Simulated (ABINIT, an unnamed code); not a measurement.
# Mo: heat capacity C_V against temperature, fitted and tested on a withheld row

System: Mo, 1 Mo in the cell, space group Im-3m. Cell as run: a = 2.738, b = 2.738, c = 2.738 Å, angles 109.5, 109.5, 109.5°, 1 atoms.

Method: DFT PBE, scalar-relativistic, plane waves, PseudoDojo norm-conserving pseudopotentials (ABINIT 10.8.3). Settings shared by all rows: cutoff 36 Ha, 12×12×12 k-mesh, nonlocal form Legendre, Gaussian occupations, smearing width 0.01 Ha, 6×6×6 q-mesh, DOS mesh 20×20×20. The base run prints -0.57 GPa, mostly the error of a finite basis; the relaxation, with a smoothed and higher cutoff, had brought the cell to rest. λ is 0.40 by tetrahedra on the dense mesh and 0.44 by the unnamed code's sums without a broadening; neither is converged in the meshes. These are harmonic frequencies at zero temperature: anharmonic shifts and linewidths and thermal expansion are left out. The cutoff lies under the value recommended for these files.

Harmonic thermodynamic functions per atom, summed over the density of states scaled to three modes an atom; melting is ignored.

Computed values, one withheld:

```tsv
temperature (K)	heat capacity C_V (J/mol-atom/K)
0	0.00
50	3.90
100	13.78
200	21.23
300	23.19
400	?
500	24.29
600	24.49
700	24.61
800	24.69
900	24.74
1000	24.78
```

Choose a law, fit it, and give the withheld heat capacity C_V (temperature = 400 K).

**Law.** At high temperature the harmonic heat capacity approaches 3R as C_V = 3R (1 − Θ²/20T² + b/T⁴), a parabola in 1/T², with Θ the second-moment Debye temperature. Only rows above 0.85 × 3R are used. In symbols, C_V = c0 + c1 w + c2 w², w = 10⁴/T², with heat capacity C_V in J/mol-atom/K.

**Fit.** Least squares on 8 rows gives c0 = 24.9446, c1 = -16.556 and c2 = 6.7936.

```tsv
temperature (K)	w	computed	fit	computed − fit
200	0.25	21.23	21.230	0.000
300	0.11111	23.19	23.189	0.001
500	0.04	24.29	24.293	-0.003
600	0.027778	24.49	24.490	0.000
700	0.020408	24.61	24.610	0.000
800	0.015625	24.69	24.688	0.002
900	0.012346	24.74	24.741	-0.001
1000	0.01	24.78	24.780	0.000
```

The intercept, 24.94, stands against 3R = 24.94 J/(mol K). From the linear term, Θ = √(−20 × 10⁴ c1 / c0) = 364 K.

**Prediction.** At temperature = 400 K, w = 0.0625, so the law predicts 23.936 J/mol-atom/K. The computed value is 23.94 J/mol-atom/K, within one unit of its last digit of the prediction. The row lies between fitted rows, so this is an interpolation. The miss is of the size of the rounding of the printed values.

Wall times in the study that this comes from, which may hold more runs than are used here (ABINIT, PBE, Mo, 1 atom, k-mesh 12×12×12, cutoff 36 Ha), on shared hosts:

| run | q-mesh | hardware | wall time |
| --- | --- | --- | --- |
| single point | – | 16 MPI ranks of Arm Neoverse V2 | 3.5 s |
| phonons by linear response | 6×6×6 | 16 MPI ranks of Arm Neoverse V2 | 18 min |
| phonon density of states | 6×6×6 | 1 thread of Arm Neoverse V2 | 0.69 s |

Each time is that of one step. Some steps read the files of earlier runs, which need not all be listed here.

[Host names and launcher messages were left out of these logs when they were recorded.]

[Logs are printed without paths, hosts, clocks, repeated set-up lines and the standing remarks that a program may print on its own settings, such as how far it seeks lower states.]

[Hosts, paths, dates, database ids (printed as entryN), source tags and the programs' standing remarks are cut or masked in the printed files.]
